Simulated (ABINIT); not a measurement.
# TlBr (Pm-3m): G0W0 in ABINIT against the exchange cutoff

How does the gap of TlBr (Pm-3m) converge in the exchange cutoff?

Calculated with ABINIT 10.8.3; PBE and many-body steps on it, plane waves.

**1. Starting point**

Symmetry: Pm-3m, No. 221, cubic system. Conventional cell: a = 3.980 Å, b = 3.980 Å, c = 3.980 Å, α = 90.00°, β = 90.00°, γ = 90.00°. Nearest to Tl lie 8 Br at 3.45 Å. Nearest to Br lie 8 Tl at 3.45 Å. Farther neighbours and most contacts between anions are not listed.

As a file:

```cif
data_structure
_symmetry_space_group_name_H-M 'P 1'
_symmetry_Int_Tables_number 1
_cell_length_a 3.9800
_cell_length_b 3.9800
_cell_length_c 3.9800
_cell_angle_alpha 90.000
_cell_angle_beta 90.000
_cell_angle_gamma 90.000
_cell_volume 63.04
loop_
_atom_site_label
_atom_site_type_symbol
_atom_site_fract_x
_atom_site_fract_y
_atom_site_fract_z
_atom_site_occupancy
Tl1 Tl 0.00000 0.00000 0.00000 1
Br2 Br 0.50000 0.50000 0.50000 1
```

The cell and positions come from the Crystallography Open Database and are kept as given unless a step says otherwise. Spin-orbit coupling is left out unless a step names it.

**2. Screening, 4×4×4 mesh, 153 bands, screening to 195.9 eV**

This step: ABINIT 10.8.3; RPA screening on PBE, plane waves, norm-conserving pseudopotentials.

The RPA dielectric matrix is built and inverted for each q.

Input file run.abi:

```
acell 3*1.0 Angstrom
rprim 
  3.980000000000 0.000000000000 0.000000000000
  0.000000000000 3.980000000000 0.000000000000
  0.000000000000 0.000000000000 3.980000000000
ntypat 2
znucl 81 35
natom 2
typat 1 2
xred 
  0.000000000000 0.000000000000 0.000000000000
  0.500000000000 0.500000000000 0.500000000000
pp_dirpath "pseudos"
pseudos "Tl.upf, Br.upf"
ecut 27
ngkpt 4 4 4
nshiftk 1
shiftk 0 0 0
kptopt 1
chksymbreak 0
istwfk *1
occopt 1
irdwfk 1
optdriver 3
nband 153
ecuteps 7.2
inclvkb 2
awtr 1
symchi 1
indata_prefix "in"
outdata_prefix "out"
tmpdata_prefix "tmp"
```

The run is started by

```console
> OMP_NUM_THREADS=1 mpirun -n 4 abinit run.abi > log
```

What it wrote:

```text
.Version 10.8.3 of ABINIT. v10.8.2 released Aug 2026.

 Symmetries : space group Pm -3 m (#221); Bravais cP (primitive cubic)
[... echo of the input left out ...]
== DATASET  1 ==================================================================
-   mpi_nproc: 4, omp_nthreads: 1 (-1 if OMP is not activated)

--- !DatasetInfo
iteration_state: {dtset: 1, }
dimensions: {natom: 2, nkpt: 10, mband: 153, nsppol: 1, nspinor: 1, nspden: 1, mpw: 2897, }
cutoff_energies: {ecut:  27.0, pawecutdg:  -1.0, }
electrons: {nelect:   2.00000000E+01, charge:   0.00000000E+00, occopt:   1.00000000E+00, tsmear:   1.00000000E-02, }

 SCREENING: Calculation of the susceptibility and dielectric matrices

 Based on a program developped by R.W. Godby, V. Olevano, G. Onida, and L. Reining.
 Incorporated in ABINIT by V. Olevano, G.-M. Rignanese, and M. Torrent.
.Using double precision arithmetic ; gwpc =  8

[... cell and pseudopotentials left out ...]
--------------------------------------------------------------------------------

 ==== K-mesh for the wavefunctions ====
 Number of points in the irreducible wedge :    10
[... list of points left out ...]
 Together with 48 symmetry operations and time-reversal symmetry
 yields    64 points in the full Brillouin Zone.

 ==== Q-mesh for the screening function ====
 Number of points in the irreducible wedge :    10
[... list of points left out ...]
 Together with 48 symmetry operations and time-reversal symmetry
 yields    64 points in the full Brillouin Zone.

 setmesh: FFT mesh size selected  =    27x   27x   27
          total number of points  =        19683

 vcoul_init : cutoff-mode = AUXILIARY_FUNCTION
 q-points for optical limit:   1
     1)      0.000010    0.000020    0.000030

- screening: taking advantage of time-reversal symmetry
- Maximum band index for partially occupied states nbvw = 10
- Remaining bands to be divided among processors   nbcw = 143
- Number of bands treated by each node ~35

 Number of electrons calculated from density =   20.0000; Expected =   20.0000
 average of density, n =  0.047009
 r_s =    1.7189
 omega_plasma =   20.9145 [eV]

 calculating chi0 at frequencies [eV] :
  1    0.000000E+00    0.000000E+00
  2    0.000000E+00    2.091451E+01

--------------------------------------------------------------------------------
  q-point number  1        q = ( 0.000000, 0.000000, 0.000000) [r.l.u.]
--------------------------------------------------------------------------------
[... chi0 elements left out ...]
 For q-point:  0.000010 0.000020 0.000030
  dielectric constant =   6.5279
  dielectric constant without local fields =   7.7052

  Average fulfillment of the sum rule on Im[epsilon] for q-point    1 :    108.42  [%]
[... wings left out ...]
  q-point number  2        q = ( 0.250000, 0.000000, 0.000000) [r.l.u.]
--------------------------------------------------------------------------------
[... chi0 elements left out ...]
  Average fulfillment of the sum rule on Im[epsilon] for q-point    2 :    135.88  [%]

 [... 8 further q-points ...]
```

Elapsed: 40 s, on 4 MPI ranks of AMD EPYC 7R13 (Zen 3), shared host; peak memory 1 GiB.

Numbers from this step:

| Item | Value |
| --- | --- |
| ε∞ with local fields, on this mesh, along the program's q direction | 6.528 |
| the same without local fields | 7.705 |
| plasma frequency | 20.91 eV |
| plane waves in the screening matrix | 389 |

Local fields lower ε∞ by 15 %. On a Γ-centred mesh this coarse the value itself is usually too large, while a short band sum pulls it down.

**3. 2.7 Ha**

This step: G0W0 on PBE, plane waves, norm-conserving pseudopotentials.

Edit run.abi of step 2 so:

```diff
@@ -23,8 +23,17 @@
 irdwfk 1
-optdriver 3
+optdriver 4
 nband 153
+gwcalctyp 0
+ecutsigx 2.7
+symsigma 1
+nkptgw 2
+kptgw 
+  0.5000000000 0.0000000000 0.0000000000
+  0.0000000000 0.0000000000 0.0000000000
+bdgw 
+  8 13
+  8 12
 ecuteps 7.2
-inclvkb 2
-awtr 1
-symchi 1
+irdscr 1
+ppmodel 1
 indata_prefix "in"
```

What it wrote:

```text
.Version 10.8.3 of ABINIT. v10.8.2 released Aug 2026.

 Symmetries : space group Pm -3 m (#221); Bravais cP (primitive cubic)
[... echo of the input left out ...]
== DATASET  1 ==================================================================
-   mpi_nproc: 4, omp_nthreads: 1 (-1 if OMP is not activated)

--- !DatasetInfo
iteration_state: {dtset: 1, }
dimensions: {natom: 2, nkpt: 10, mband: 153, nsppol: 1, nspinor: 1, nspden: 1, mpw: 2897, }
cutoff_energies: {ecut:  27.0, pawecutdg:  -1.0, }
electrons: {nelect:   2.00000000E+01, charge:   0.00000000E+00, occopt:   1.00000000E+00, tsmear:   1.00000000E-02, }

 SIGMA: Calculation of the GW corrections

 Based on a program developped by R.W. Godby, V. Olevano, G. Onida, and L. Reining.
 Incorporated in ABINIT by V. Olevano, G.-M. Rignanese, and M. Torrent.
.Using double precision arithmetic ; gwpc =  8

[... cell and pseudopotentials left out ...]
--------------------------------------------------------------------------------

 ==== K-mesh for the wavefunctions ====
 Number of points in the irreducible wedge :    10
[... list of points left out ...]
 Together with 48 symmetry operations and time-reversal symmetry
 yields    64 points in the full Brillouin Zone.

 ==== Q-mesh for screening function ====
 Number of points in the irreducible wedge :    10
[... list of points left out ...]
 Together with 48 symmetry operations and time-reversal symmetry
 yields    64 points in the full Brillouin Zone.

 vcoul_init : cutoff-mode = AUXILIARY_FUNCTION
 q-points for optical limit:   1
     1)      0.000010    0.000020    0.000030
 setmesh: FFT mesh size selected  =    24x   24x   24
          total number of points  =        13824

 Number of electrons calculated from density =   20.0000; Expected =   20.0000
 average of density, n =  0.047009
 r_s =    1.7189
 omega_plasma =   20.9145 [eV]

 === KS Band Gaps ===
  >>>> For spin  1
   Minimum direct gap =   1.8632 [eV], located at k-point      :   0.5000  0.0000  0.0000
   Fundamental gap    =   1.8632 [eV], Top of valence bands at :   0.5000  0.0000  0.0000
                                       Bottom of conduction at :   0.5000  0.0000  0.0000
 SIGMA fundamental parameters:
 PLASMON POLE MODEL  1
 number of plane-waves for SigmaX                   81
 number of plane-waves for SigmaC and W             81
 number of plane-waves for wavefunctions          2897
 number of bands                                   153
 number of independent spin polarizations            1
 number of spinorial components                      1
 number of k-points in IBZ                          10
 number of q-points in IBZ                          10
 number of symmetry operations                      48
 number of k-points in BZ                           64
 number of q-points in BZ                           64
 number of frequencies for dSigma/dE                 9
 frequency step for dSigma/dE [eV]                0.25
 number of omega for Sigma on real axis              0
 max omega for Sigma on real axis  [eV]           0.00
 zcut for avoiding poles [eV]                     0.10

 EPSILON^-1 parameters (SCR file):
 dimension of the eps^-1 matrix on file            389
 dimension of the eps^-1 matrix used                81
 number of plane-waves for wavefunctions          2897
 number of bands                                   153
 number of q-points in IBZ                          10
 number of frequencies                               2
 number of real frequencies                          1
 number of imag frequencies                          1

 matrix elements of self-energy operator (all in [eV])

 Perturbative Calculation

--- !SelfEnergy_ee
iteration_state: {dtset: 1, }
kpoint     : [   0.500,    0.000,    0.000, ]
spin       : 1
KS_gap     :    1.863
QP_gap     :    2.209
Delta_QP_KS:    0.346
data: !SigmaeeData |
     Band     E0 <VxcDFT>   SigX SigC(E0)      Z dSigC/dE  Sig(E)    E-E0       E
        8   1.391 -13.039 -15.962   2.576   0.788  -0.269 -13.312  -0.273   1.118
        9   1.391 -13.039 -15.962   2.576   0.788  -0.269 -13.312  -0.273   1.118
       10   2.190 -13.337 -14.970   1.475   0.800  -0.250 -13.463  -0.126   2.064
       11   4.053  -8.631  -5.550  -2.813   0.823  -0.215  -8.411   0.220   4.273
       12   7.964  -9.444  -5.503  -3.342   0.814  -0.228  -8.956   0.488   8.452
       13   7.964  -9.444  -5.503  -3.342   0.814  -0.228  -8.956   0.488   8.452

--- !SelfEnergy_ee
iteration_state: {dtset: 1, }
kpoint     : [   0.000,    0.000,    0.000, ]
spin       : 1
KS_gap     :    8.318
QP_gap     :    9.404
Delta_QP_KS:    1.086
data: !SigmaeeData |
     Band     E0 <VxcDFT>   SigX SigC(E0)      Z dSigC/dE  Sig(E)    E-E0       E
        8   0.893 -12.379 -15.648   2.657   0.786  -0.273 -12.860  -0.481   0.411
        9   0.893 -12.379 -15.648   2.657   0.786  -0.273 -12.860  -0.481   0.411
       10   0.893 -12.379 -15.648   2.657   0.786  -0.273 -12.860  -0.481   0.411
       11   9.211  -8.096  -3.334  -4.022   0.819  -0.221  -7.491   0.605   9.816
       12   9.211  -8.096  -3.334  -4.022   0.819  -0.221  -7.491   0.605   9.816

== END DATASET(S) ==============================================================
================================================================================

 -outvars: echo values of variables after computation  --------
           etotal      0.0000000000E+00
            nband         153
             nkpt          10
          spgroup         221
 [... the other variables as echoed above ...]

 Calculation completed.
```

The job ended after 5.2 s (4 MPI ranks; peak memory 0.54 GiB; 20 s of CPU time).

This step gave:

| Item | Value |
| --- | --- |
| G0W0 gap on the points computed | 2.209 eV |
| starting gap on the mesh | 1.863 eV |
| k of the valence top | 0.5, 0, 0 |
| k of the conduction bottom | 0.5, 0, 0 |
| Z at the valence top | 0.8 |
| Z at the conduction bottom | 0.823 |
| least direct G0W0 gap on the computed points | 2.209 eV |

**4. 5.4 Ha**

Edit run.abi of step 3 so:

```diff
@@ -26,3 +26,3 @@
 gwcalctyp 0
-ecutsigx 2.7
+ecutsigx 5.4
 symsigma 1
```

What it wrote:

```text
.Version 10.8.3 of ABINIT. v10.8.2 released Aug 2026.

 Symmetries : space group Pm -3 m (#221); Bravais cP (primitive cubic)
[... echo of the input left out ...]
== DATASET  1 ==================================================================
-   mpi_nproc: 4, omp_nthreads: 1 (-1 if OMP is not activated)

--- !DatasetInfo
iteration_state: {dtset: 1, }
dimensions: {natom: 2, nkpt: 10, mband: 153, nsppol: 1, nspinor: 1, nspden: 1, mpw: 2897, }
cutoff_energies: {ecut:  27.0, pawecutdg:  -1.0, }
electrons: {nelect:   2.00000000E+01, charge:   0.00000000E+00, occopt:   1.00000000E+00, tsmear:   1.00000000E-02, }

 SIGMA: Calculation of the GW corrections

 Based on a program developped by R.W. Godby, V. Olevano, G. Onida, and L. Reining.
 Incorporated in ABINIT by V. Olevano, G.-M. Rignanese, and M. Torrent.
.Using double precision arithmetic ; gwpc =  8

[... cell and pseudopotentials left out ...]
--------------------------------------------------------------------------------

 ==== K-mesh for the wavefunctions ====
 Number of points in the irreducible wedge :    10
[... list of points left out ...]
 Together with 48 symmetry operations and time-reversal symmetry
 yields    64 points in the full Brillouin Zone.

 ==== Q-mesh for screening function ====
 Number of points in the irreducible wedge :    10
[... list of points left out ...]
 Together with 48 symmetry operations and time-reversal symmetry
 yields    64 points in the full Brillouin Zone.

 vcoul_init : cutoff-mode = AUXILIARY_FUNCTION
 q-points for optical limit:   1
     1)      0.000010    0.000020    0.000030
 setmesh: FFT mesh size selected  =    25x   25x   25
          total number of points  =        15625

 Number of electrons calculated from density =   20.0000; Expected =   20.0000
[...]
number of omega for Sigma on real axis              0
 max omega for Sigma on real axis  [eV]           0.00
 zcut for avoiding poles [eV]                     0.10

 EPSILON^-1 parameters (SCR file):
 dimension of the eps^-1 matrix on file            389
 dimension of the eps^-1 matrix used               251
 number of plane-waves for wavefunctions          2897
 number of bands                                   153
 number of q-points in IBZ                          10
 number of frequencies                               2
 number of real frequencies                          1
 number of imag frequencies                          1

 matrix elements of self-energy operator (all in [eV])

 Perturbative Calculation

--- !SelfEnergy_ee
iteration_state: {dtset: 1, }
kpoint     : [   0.500,    0.000,    0.000, ]
spin       : 1
KS_gap     :    1.863
QP_gap     :    2.789
Delta_QP_KS:    0.926
data: !SigmaeeData |
     Band     E0 <VxcDFT>   SigX SigC(E0)      Z dSigC/dE  Sig(E)    E-E0       E
        8   1.391 -13.039 -16.455   2.394   0.783  -0.278 -13.839  -0.800   0.591
        9   1.391 -13.039 -16.455   2.394   0.783  -0.278 -13.839  -0.800   0.591
       10   2.190 -13.337 -15.743   1.285   0.795  -0.258 -14.228  -0.891   1.299
[...]
--- !SelfEnergy_ee
iteration_state: {dtset: 1, }
kpoint     : [   0.000,    0.000,    0.000, ]
spin       : 1
KS_gap     :    8.318
QP_gap     :    9.743
Delta_QP_KS:    1.424
data: !SigmaeeData |
     Band     E0 <VxcDFT>   SigX SigC(E0)      Z dSigC/dE  Sig(E)    E-E0       E
[...]
11   9.211  -8.096  -3.505  -3.995   0.818  -0.222  -7.608   0.488   9.698
       12   9.211  -8.096  -3.505  -3.995   0.818  -0.222  -7.608   0.488   9.698

== END DATASET(S) ==============================================================
================================================================================

 -outvars: echo values of variables after computation  --------
           etotal      0.0000000000E+00
            nband         153
             nkpt          10
          spgroup         221
 [... the other variables as echoed above ...]

 Calculation completed.
```

Elapsed: 18 s, on 4 MPI ranks; peak memory 0.94 GiB; 72 s of CPU time.

This step gave:

```
G0W0 gap on the points computed              : 2.789 eV
starting gap on the mesh                     : 1.863 eV
k of the valence top                         : 0.5, 0, 0
k of the conduction bottom                   : 0.5, 0, 0
Z at the valence top                         : 0.795
Z at the conduction bottom                   : 0.822
least direct G0W0 gap on the computed points : 2.789 eV
```

(Part 1 of 2 ends here.)

[Paths, hosts, dates, memory and timing lines, banners, echoed tables and standing remarks are left out of the program output.]

[Logs are printed without paths, hosts, clocks, repeated set-up lines and the standing remarks that a program may print on its own settings, such as how far it seeks lower states.]

[Runs of the session that timed out or met a known fault of the program may be left out.]

[Hosts, paths, dates, database ids (printed as entryN), source tags and the programs' standing remarks are cut or masked in the printed files.]

[G0W0 gaps are taken among the corrected bands and points alone; a level outside them can change the order at an edge.]

[Where the unnamed code stands beside ABINIT at settings called matched, ABINIT's density can come from a denser mesh and the files from another edition; pairs whose starting gaps differed by over 0.03 eV were left out, so agreement reads better than it is.]
